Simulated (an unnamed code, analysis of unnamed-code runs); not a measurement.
# Na-H pair in ZnO: local vibrational mode, PBE

How near does this set-up come to the measured local vibrational mode? Subject: Na-H pair in ZnO. Set-up: PBE, 72-site cell, measured lattice, 420 eV, k: the single point 1/4 1/4 1/4. The model is a cell of 72 host atoms with Na put on another atom's site and H put in between. The frequencies come from force constants among the defect atom and its neighbours, with the masses of the isotopes named. The measured lattice removes the functional's error in the volume.

Measured beforehand: O-H stretch, 1H: 3304 cm⁻¹ at 9 K, by FTIR absorption (“Critical increase in Na-doping facilitates acceptor band movements that yields ~180 meV shallow hole conduction in ZnO bulk crystals”, 2017, pmc:5341155). The calculation is set beside it at the end.

Method: plane-wave PAW DFT, PBE; relaxation of all atoms of a defect supercell, in the unnamed code.

## 1. Set-up

The cell holds 73 atoms: 35 Zn, 36 O, 1 Na and 1 H. Its edges and angles: a = 9.748 Å, b = 9.748 Å, c = 10.411 Å, α = 90.0°, β = 90.0°, γ = 120.0°. It derives from ZnO (space group P6_3mc). Nearest the centre at fractional (0.556, 0.444, 0.643): O39 at 0.49 Å, H73 at 1.48 Å, Na38 at 1.49 Å, Zn61 at 2.18 Å, Zn29 at 2.18 Å, Zn37 at 2.18 Å, O60 at 2.82 Å, O28 at 2.82 Å.

The host's primitive cell comes from a first run (plane-wave PAW DFT, PBE; relaxation of the host's atoms at the measured cell): vectors of 3.249, 3.249 and 5.206 Å. That is 11.90 Å³ an atom. The supercell is built on it.

## 2. Relaxation, charge 0

Every later number rests on the structure around the defect, so the atoms are relaxed at the host's lattice first.

relax/input.yaml reads:

```yaml
relax:
  f_tol: 0.01
  max_steps: 80
  random_displacement: { amplitude: 0.02, seed: 335 }
crystal:
  lattice:
    - [9.74792405, 0.0, 0.0]
    - [-4.87396202, 8.44194986, 0.0]
    - [0.0, 0.0, 10.411418]
  atoms:
    - { symbol: Zn, position: [0.111111111, 0.222222222, 0.249510893] }
    - { symbol: Zn, position: [0.222222222, 0.111111111, -0.000489107] }
    - { symbol: O, position: [0.222222222, 0.111111111, 0.189994107] }
    - { symbol: O, position: [0.111111111, 0.222222222, 0.439994107] }
    - { symbol: Zn, position: [0.111111111, 0.222222222, 0.749510893] }
    - { symbol: Zn, position: [0.222222222, 0.111111111, 0.499510893] }
    - { symbol: O, position: [0.222222222, 0.111111111, 0.689994107] }
    - { symbol: O, position: [0.111111111, 0.222222222, 0.939994107] }
    - { symbol: Zn, position: [0.111111111, 0.555555556, 0.249510893] }
    - { symbol: Zn, position: [0.222222222, 0.444444444, -0.000489107] }
    - { symbol: O, position: [0.222222222, 0.444444444, 0.189994107] }
    - { symbol: O, position: [0.111111111, 0.555555556, 0.439994107] }
    - { symbol: Zn, position: [0.111111111, 0.555555556, 0.749510893] }
    - { symbol: Zn, position: [0.222222222, 0.444444444, 0.499510893] }
    - { symbol: O, position: [0.222222222, 0.444444444, 0.689994107] }
    - { symbol: O, position: [0.111111111, 0.555555556, 0.939994107] }
    - { symbol: Zn, position: [0.111111111, 0.888888889, 0.249510893] }
    - { symbol: Zn, position: [0.222222222, 0.777777778, -0.000489107] }
    - { symbol: O, position: [0.222222222, 0.777777778, 0.189994107] }
    - { symbol: O, position: [0.111111111, 0.888888889, 0.439994107] }
    - { symbol: Zn, position: [0.111111111, 0.888888889, 0.749510893] }
    - { symbol: Zn, position: [0.222222222, 0.777777778, 0.499510893] }
    - { symbol: O, position: [0.222222222, 0.777777778, 0.689994107] }
    - { symbol: O, position: [0.111111111, 0.888888889, 0.939994107] }
    - { symbol: Zn, position: [0.444444444, 0.222222222, 0.249510893] }
    - { symbol: Zn, position: [0.555555556, 0.111111111, -0.000489107] }
    - { symbol: O, position: [0.555555556, 0.111111111, 0.189994107] }
    - { symbol: O, position: [0.444444444, 0.222222222, 0.439994107] }
    - { symbol: Zn, position: [0.444444444, 0.222222222, 0.749510893] }
    - { symbol: Zn, position: [0.555555556, 0.111111111, 0.499510893] }
    - { symbol: O, position: [0.555555556, 0.111111111, 0.689994107] }
    - { symbol: O, position: [0.444444444, 0.222222222, 0.939994107] }
    - { symbol: Zn, position: [0.444444444, 0.555555556, 0.249510893] }
    - { symbol: Zn, position: [0.555555556, 0.444444444, -0.000489107] }
    - { symbol: O, position: [0.555555556, 0.444444444, 0.189994107] }
    - { symbol: O, position: [0.444444444, 0.555555556, 0.439994107] }
    - { symbol: Zn, position: [0.444444444, 0.555555556, 0.749510893] }
    - { symbol: Na, position: [0.555555556, 0.444444444, 0.499510893] }
    - { symbol: O, position: [0.555555556, 0.444444444, 0.689994107] }
    - { symbol: O, position: [0.444444444, 0.555555556, 0.939994107] }
    - { symbol: Zn, position: [0.444444444, 0.888888889, 0.249510893] }
    - { symbol: Zn, position: [0.555555556, 0.777777778, -0.000489107] }
    - { symbol: O, position: [0.555555556, 0.777777778, 0.189994107] }
    - { symbol: O, position: [0.444444444, 0.888888889, 0.439994107] }
    - { symbol: Zn, position: [0.444444444, 0.888888889, 0.749510893] }
    - { symbol: Zn, position: [0.555555556, 0.777777778, 0.499510893] }
    - { symbol: O, position: [0.555555556, 0.777777778, 0.689994107] }
    - { symbol: O, position: [0.444444444, 0.888888889, 0.939994107] }
    - { symbol: Zn, position: [0.777777778, 0.222222222, 0.249510893] }
    - { symbol: Zn, position: [0.888888889, 0.111111111, -0.000489107] }
    - { symbol: O, position: [0.888888889, 0.111111111, 0.189994107] }
    - { symbol: O, position: [0.777777778, 0.222222222, 0.439994107] }
    - { symbol: Zn, position: [0.777777778, 0.222222222, 0.749510893] }
    - { symbol: Zn, position: [0.888888889, 0.111111111, 0.499510893] }
    - { symbol: O, position: [0.888888889, 0.111111111, 0.689994107] }
    - { symbol: O, position: [0.777777778, 0.222222222, 0.939994107] }
    - { symbol: Zn, position: [0.777777778, 0.555555556, 0.249510893] }
    - { symbol: Zn, position: [0.888888889, 0.444444444, -0.000489107] }
    - { symbol: O, position: [0.888888889, 0.444444444, 0.189994107] }
    - { symbol: O, position: [0.777777778, 0.555555556, 0.439994107] }
    - { symbol: Zn, position: [0.777777778, 0.555555556, 0.749510893] }
    - { symbol: Zn, position: [0.888888889, 0.444444444, 0.499510893] }
    - { symbol: O, position: [0.888888889, 0.444444444, 0.689994107] }
    - { symbol: O, position: [0.777777778, 0.555555556, 0.939994107] }
    - { symbol: Zn, position: [0.777777778, 0.888888889, 0.249510893] }
    - { symbol: Zn, position: [0.888888889, 0.777777778, -0.000489107] }
    - { symbol: O, position: [0.888888889, 0.777777778, 0.189994107] }
    - { symbol: O, position: [0.777777778, 0.888888889, 0.439994107] }
    - { symbol: Zn, position: [0.777777778, 0.888888889, 0.749510893] }
    - { symbol: Zn, position: [0.888888889, 0.777777778, 0.499510893] }
    - { symbol: O, position: [0.888888889, 0.777777778, 0.689994107] }
    - { symbol: O, position: [0.777777778, 0.888888889, 0.939994107] }
    - { symbol: H, position: [0.555555999, 0.444444001, 0.785082107] }
basis:
  ecutwfc: 420
  xc_grid: 2
hamiltonian:
  xc: pbe
kpoints:
  mp_grid: { grid: [1, 1, 1], shift: [0.25, 0.25, 0.25] }
scf:
  occupations: { method: fermi_dirac, width: 0.01 }
  max_iter: 120
output:
  forces: true
checkpoint:
  write: "../relax.run"
  compress: false
  write_wavefunctions: true
  write_every: 100000
```

Run with:

```sh
dft run input.yaml --threads 2 --pin off --max-ram 4710MiB --backend cpu --events-out ev --progress --plain --runs-dir out
```

Numbers of over 12 decimals in the logs are rounded to 6 here.

What it wrote:

```text
[... repeated set-up lines and file paths are left out, and long positions are rounded to six places ...]
Engine: dft, aarch64-unknown-linux-gnu
Pseudopotentials: kind: paw
Pseudopotential: Zn, paw, valence charge 12, recommended cutoff 420 eV (normal), Zn.paw
Pseudopotential: O, paw, valence charge 6, recommended cutoff 420 eV (normal), O.paw
Pseudopotential: Na, paw, valence charge 9, recommended cutoff 420 eV (normal), Na.paw
Pseudopotential: H, paw, valence charge 1, recommended cutoff 420 eV (normal), H.paw
Functional definition: PBE
  parameter kappa = 0.804
  parameter beta = 0.066725
  exchange = pbe_x(kappa = kappa, mu = beta*pi^2/3)
  correlation = pbe_c(beta = beta)
Crystal: 73 atoms, lattice volume = 856.771 Å³
Basis set: ecut = 420 eV, 16751 PW (Γ), exchange–correlation on 144×144×144 points (8 copies of the dense FFT grid, shifted against one another)
Bands: 396, of which v1, the nominal top of the filled ones, is band 323 counted from 1 (322 counted from 0)
Symmetry: 1 space group operations
k-points: 1
Non-local potential: Zn, projectors of the file, l = 0: 2, l = 1: 2, l = 2: 3, l = 3: 1
Non-local potential: O, projectors of the file, l = 0: 2, l = 1: 2, l = 2: 1
Non-local potential: Na, projectors of the file, l = 0: 3, l = 1: 2, l = 2: 1
Non-local potential: H, projectors of the file, l = 0: 2, l = 1: 1
PAW form: soft (Blöchl's): semilocal exchange-correlation on the pseudo side does not see the compensation charge
PAW one-centre angular grid: Zn, 590 points (default); XC on 64 Gauss nodes
PAW one-centre angular grid: O, 110 points (default); XC on 64 Gauss nodes
PAW one-centre angular grid: Na, 110 points (default); XC on 64 Gauss nodes
PAW one-centre angular grid: H, 110 points (default); XC on 64 Gauss nodes
Initial density: superposition of atomic densities (neutral atoms: chi_scale 0, normalization atom), corrected by the library's trained network
Initial wavefunctions: pseudopotential atomic-orbital guess
Functional: x = pbe(κ = 0.804, μ = 0.219515), c = pbe(β = 0.066725)
SCF iter   1: F=—  HF=-138107.711725 eV  |F-HF|=—  |Δ(HF+E_count)|=         —  Δρ=2.02e-3  dr2=2.72e-2  ethr=1.77e-3  ⟨swp⟩=6.0  Hψ=1672  notcnv=0  defer=1
preconditioner: auto → Resta (q_TF=auto, 2.603 Å⁻¹)  ε∞=7.3  [insulator: Δε(μ)=2.056 eV  Ē_g=12.877 eV  σ=0.010 eV  W_gap=1.00  n_scr=242 (ndim 8)  ℏωp=32.2 eV  f_vac=0.039  D(μ)=0.00/eV (n_scr^D=0)  ε∞_Penn≈7.3]
SCF iter   2: F=—  HF=-138107.710874 eV  |F-HF|=—  |Δ(HF+E_count)|=   8.51e-4  Δρ=1.00e-3  dr2=6.16e-3  ethr=4.22e-6  ⟨swp⟩=2.0  Hψ=783  notcnv=0  defer=69
SCF iter   3: F=—  HF=-138107.712220 eV  |F-HF|=—  |Δ(HF+E_count)|=   1.35e-3  Δρ=4.17e-4  dr2=2.25e-3  ethr=9.53e-7  ⟨swp⟩=2.0  Hψ=616  notcnv=0  defer=69
SCF iter   4: F=—  HF=-138107.712627 eV  |F-HF|=—  |Δ(HF+E_count)|=   4.07e-4  Δρ=1.52e-4  dr2=2.48e-4  ethr=3.49e-7  ⟨swp⟩=2.0  Hψ=616  notcnv=0  defer=69
SCF iter   5: F=—  HF=-138107.712618 eV  |F-HF|=—  |Δ(HF+E_count)|=   8.39e-6  Δρ=7.87e-5  dr2=6.20e-5  ethr=3.84e-8  ⟨swp⟩=2.0  Hψ=610  notcnv=0  defer=69
SCF iter   6: F=—  HF=-138107.712622 eV  |F-HF|=—  |Δ(HF+E_count)|=   3.99e-6  Δρ=3.98e-5  dr2=1.38e-5  ethr=9.60e-9  ⟨swp⟩=2.0  Hψ=649  notcnv=0  defer=69
SCF iter   7: F=-138107.712621 eV  HF=-138107.712621 eV  |F-HF|=3.38e-7  |Δ(HF+E_count)|=   1.68e-6  Δρ=1.44e-5  dr2=1.66e-6  ethr=3.87e-10  ⟨swp⟩=3.0  Hψ=1496  notcnv=0
SCF 1 converged in 7 iterations: F = -138107.712621 eV  dr2 = 1.66e-6
  greatest PAW one-centre occupation: 1.001 electrons in one spin orbital (limit 2), on the Na atom at site 37 (counted from 0), in its partial waves of l = 1
relax step   1: F+E_penalty+E_count = -138107.71262095 eV  Δ(F+E_penalty+E_count) = +0.000e0 eV  max|allowed force component| = 2.382e0 eV/Å  Δτ_max = 0.0000 Å  (7 SCF iters, dr2 threshold 2.50e-6 eV, accepted)
[... the SCF cycles and remarks between the steps are left out from here to the last step ...]
relax step   2: F+E_penalty+E_count = -138108.77115456 eV  Δ(F+E_penalty+E_count) = -1.059e0 eV  max|allowed force component| = 1.511e0 eV/Å  Δτ_max = 0.1220 Å  (7 SCF iters, dr2 threshold 1.00e-4 eV, accepted)
relax step   3: F+E_penalty+E_count = -138109.36056997 eV  Δ(F+E_penalty+E_count) = -5.894e-1 eV  max|allowed force component| = 1.406e-1 eV/Å  Δτ_max = 0.1965 Å  (7 SCF iters, dr2 threshold 1.00e-4 eV, accepted)
relax step   4: F+E_penalty+E_count = -138109.37612048 eV  Δ(F+E_penalty+E_count) = -1.555e-2 eV  max|allowed force component| = 3.358e-2 eV/Å  Δτ_max = 0.0224 Å  (7 SCF iters, dr2 threshold 1.24e-6 eV, accepted)
relax step   5: F+E_penalty+E_count = -138109.37740613 eV  Δ(F+E_penalty+E_count) = -1.286e-3 eV  max|allowed force component| = 1.283e-2 eV/Å  Δτ_max = 0.0053 Å  (7 SCF iters, accepted)
SCF iter   1: F=—  HF=-138109.377371 eV  |F-HF|=—  |Δ(HF+E_count)|=         —  Δρ=3.20e-4  dr2=3.75e-4  ethr=5.52e-7  ⟨swp⟩=5.0  Hψ=1100  notcnv=0  defer=67
SCF iter   2: F=—  HF=-138109.377235 eV  |F-HF|=—  |Δ(HF+E_count)|=   1.36e-4  Δρ=1.58e-4  dr2=9.20e-5  ethr=5.80e-8  ⟨swp⟩=2.0  Hψ=778  notcnv=0  defer=67
SCF iter   3: F=—  HF=-138109.377648 eV  |F-HF|=—  |Δ(HF+E_count)|=   4.13e-4  Δρ=3.24e-5  dr2=7.93e-6  ethr=1.42e-8  ⟨swp⟩=2.0  Hψ=652  notcnv=0  defer=67
SCF iter   4: F=—  HF=-138109.377648 eV  |F-HF|=—  |Δ(HF+E_count)|=   6.55e-7  Δρ=1.35e-5  dr2=1.45e-6  ethr=1.23e-9  ⟨swp⟩=3.0  Hψ=652  notcnv=0  defer=67
SCF iter   5: F=—  HF=-138109.377648 eV  |F-HF|=—  |Δ(HF+E_count)|=   6.32e-8  Δρ=7.71e-6  dr2=4.22e-7  ethr=2.25e-10  ⟨swp⟩=2.0  Hψ=651  notcnv=0  defer=67
SCF iter   6: F=-138109.377648 eV  HF=-138109.377648 eV  |F-HF|=2.71e-8  |Δ(HF+E_count)|=   1.32e-7  Δρ=2.23e-6  dr2=7.55e-8  ethr=1.55e-11  ⟨swp⟩=4.0  Hψ=1595  notcnv=0
SCF 6 converged in 6 iterations: F = -138109.377648 eV  dr2 = 7.55e-8
relax step   6: F+E_penalty+E_count = -138109.37764754 eV  Δ(F+E_penalty+E_count) = -2.414e-4 eV  max|allowed force component| = 4.247e-3 eV/Å  Δτ_max = 0.0033 Å  (6 SCF iters, accepted)
NSCF: frozen V_eff on 1 k-points
the band table was solved once a step of the walk had ended and its energy, with any forces and stress, was formed, with the checks that follow a solve (1328 applications of the Hamiltonian). They found nothing against the state; [...]
SCF converged after 6 iterations
Free energy (F): -138109.377648 eV
Harris-Foulkes:  -138109.377648 eV  (|F-HF|=2.71e-8)
Internal energy: -138109.377648 eV  (E = F + TS)
E sigma→0 (E₀):  -138109.377648 eV
Fermi energy:    8.248175 eV
--- Per-component energies (eV) ---
  E_band       = 933.928407
  E_kinetic    = 11028.832337
  E_local      = -71864.105833  (includes V_loc(G=0)·N_el)
  E_nonlocal   = 23532.109322
  E_hartree    = 29465.798157
  E_xc         = -7477.810386
  E_vxc        = -5237.498406  (∫ρ·V_xc dr)
  E_paw        = -70076.119380  (= ΣΔE_a)
  E_vpaw       = -15457.082418  (= ΣTr[D̂ρ^β])
  E_aug_tail   = 0.075259  (compensation charges beyond the density's cutoff)
  E_ewald      = -52718.157125
  E_smearing   = -0.000000  (= −TS)
  E_closure    = 0.000000  (closes the sum)
  Σ components = -138109.377648   (vs F -138109.377648, Δ=0.00e0)
--- Forces (eV/Å), atoms counted from 1 ---
  atom   1  Zn     0.00001229     0.00011114     0.00083693
  atom   2  Zn    -0.00081138    -0.00089317     0.00034787
  [... 25 atoms left out ...]
  atom  28  O      0.00092703     0.00087164     0.00089803
  atom  29  Zn     0.00105048     0.00424632     0.00019607
  [... 6 atoms left out ...]
  atom  36  O      0.00128417    -0.00162481     0.00167180
  atom  37  Zn    -0.00269454    -0.00009119    -0.00047305
  atom  38  Na    -0.00038090     0.00127804    -0.00187665
  atom  39  O      0.00341411    -0.00360593     0.00217181
  [... 20 atoms left out ...]
  atom  60  O     -0.00185040    -0.00043781     0.00181824
  atom  61  Zn    -0.00181577    -0.00179546    -0.00127799
  [... 1 atom left out ...]
  atom  63  O      0.00207113    -0.00025106     0.00037205
  [... 9 atoms left out ...]
  atom  73  H     -0.00182808     0.00363349     0.00011322
  max |Σ_I F_I| component: 7.68e-4 eV/Å
--- Band table (eV) ---
  k-point 0: bands = ["-41.8027", "-13.8645", "-13.7845", "-13.7839", [... 388 left out ...] "17.2443", "17.3436", "17.4407", "17.5049"]
--- Relaxed structure (6 steps of the walk, 6 accepted, 0 SCFs on fresh bases) ---
  F+E_penalty+E_count = -138109.37764754 eV   max|allowed force component| = 4.247e-3 eV/Å
  atoms:
    - { symbol: Zn, position: [0.111251, 0.222639, 0.248032] }
    - { symbol: Zn, position: [0.222475, 0.110815, -0.000838] }
    [... 25 atoms left out ...]
    - { symbol: O, position: [0.436227, 0.205179, 0.438926] }
    - { symbol: Zn, position: [0.431854, 0.197647, 0.749042] }
    [... 6 atoms left out ...]
    - { symbol: O, position: [0.436626, 0.563354, 0.438856] }
    - { symbol: Zn, position: [0.432392, 0.567656, 0.749379] }
    - { symbol: Na, position: [0.555683, 0.443947, 0.509058] }
    - { symbol: O, position: [0.555169, 0.444165, 0.722267] }
    [... 20 atoms left out ...]
    - { symbol: O, position: [0.794494, 0.563366, 0.438970] }
    - { symbol: Zn, position: [0.801143, 0.567397, 0.749425] }
    [... 1 atom left out ...]
    - { symbol: O, position: [0.889580, 0.441886, 0.687947] }
    [... 9 atoms left out ...]
    - { symbol: H, position: [0.554286, 0.442958, 0.816441] }
```

Run time: 5.1 min. Hardware: 2 threads of Arm Neoverse V1, shared host; peak memory 2.2 GiB.

(Continued in part 2 of 2.)

[Logs are printed without paths, hosts, clocks, repeated set-up lines and the standing remarks that a program may print on its own settings, such as how far it seeks lower states.]

[Hosts, paths, dates, database ids (printed as entryN), source tags and the programs' standing remarks are cut or masked in the printed files.]

[For some hosts the program warned that the k-mesh of the response run may be too coarse for force constants and the static dielectric constant; such warnings are not shown here.]
